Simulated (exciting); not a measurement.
The Al K edge of atom 7 in AlCl3, space group C2/m, with 6 Cl at 2.31 Å (octahedral, site symmetry 2), was computed at 2 levels: exchange and screened direct term (singlet BSE) and independent particles. Common settings: exciting, all-electron LAPW+lo, LDA, 3×3×2 shifted k points, 58 conduction bands, |G+q| up to 3 bohr⁻¹, full RPA screening with nempty = 99, Lorentzian half width 0.45 eV.

Energy from the Kohn–Sham onset, core level to the lowest empty state found on the meshes used; all runs on one relative scale:

```tsv
E (eV)	run 1	run 2
-4.5	0.03	0.01
-4.0	0.04	0.01
-3.5	0.05	0.01
-3.0	0.08	0.01
-2.5	0.13	0.01
-2.0	0.24	0.01
-1.5	0.57	0.02
-1.0	1.19	0.02
-0.5	1.55	0.03
0.0	0.85	0.04
0.5	0.36	0.06
1.0	0.23	0.09
1.5	0.22	0.15
2.0	0.21	0.33
2.5	0.19	0.54
3.0	0.15	0.59
3.5	0.12	0.60
4.0	0.11	0.60
4.5	0.11	0.51
5.0	0.10	0.37
5.5	0.10	0.31
6.0	0.10	0.25
6.5	0.11	0.20
7.0	0.11	0.19
7.5	0.10	0.18
8.0	0.11	0.16
8.5	0.12	0.15
9.0	0.16	0.14
9.5	0.15	0.14
10.0	0.14	0.17
10.5	0.15	0.17
11.0	0.16	0.17
11.5	0.16	0.18
12.0	0.15	0.19
12.5	0.15	0.21
13.0	0.15	0.20
13.5	0.14	0.21
14.0	0.14	0.23
14.5	0.11	0.24
15.0	0.10	0.27
15.5	0.09	0.26
```

**Question.** Which run is which, and why?

Run 1: exchange and screened direct term (singlet BSE); highest local maximum in the window at -0.6 eV. Run 2: independent particles; highest local maximum in the window at 3.7 eV. The attractive direct term pulls weight down: the curves pass 0.24 at -2.0 and 1.8 eV in the order of the runs. Fine structure above the first lines is partly noise of the 18-point mesh.

Measured cost of this study's runs, whether or not they are used above (exciting, LDA, LAPW, AlCl3, 8 atoms), on shared hosts:

| run | k-mesh | empty bands | hardware | runs | wall time |
| --- | --- | --- | --- | --- | --- |
| SCF | 3×3×3 | – | 4 MPI ranks of Arm Neoverse V1 | 2 | 75 to 80 s each |
| core-level BSE | 3×3×2 | 58 | 4 MPI ranks of Arm Neoverse V1 | 1 | 21 min |
| independent-particle core spectrum, from stored matrix elements | 3×3×2 | 58 | 4 threads of Arm Neoverse V1 | 1 | 1.5 s |

Each time is that of one step. Some steps read the files of earlier runs, which need not all be listed here.

[Banner, clock and machine lines of the logs are left out without a mark of their own.]

[Logs are printed without paths, hosts, clocks, repeated set-up lines and the standing remarks that a program may print on its own settings, such as how far it seeks lower states.]

[Hosts, paths, dates, database ids (printed as entryN), source tags and the programs' standing remarks are cut or masked in the printed files.]
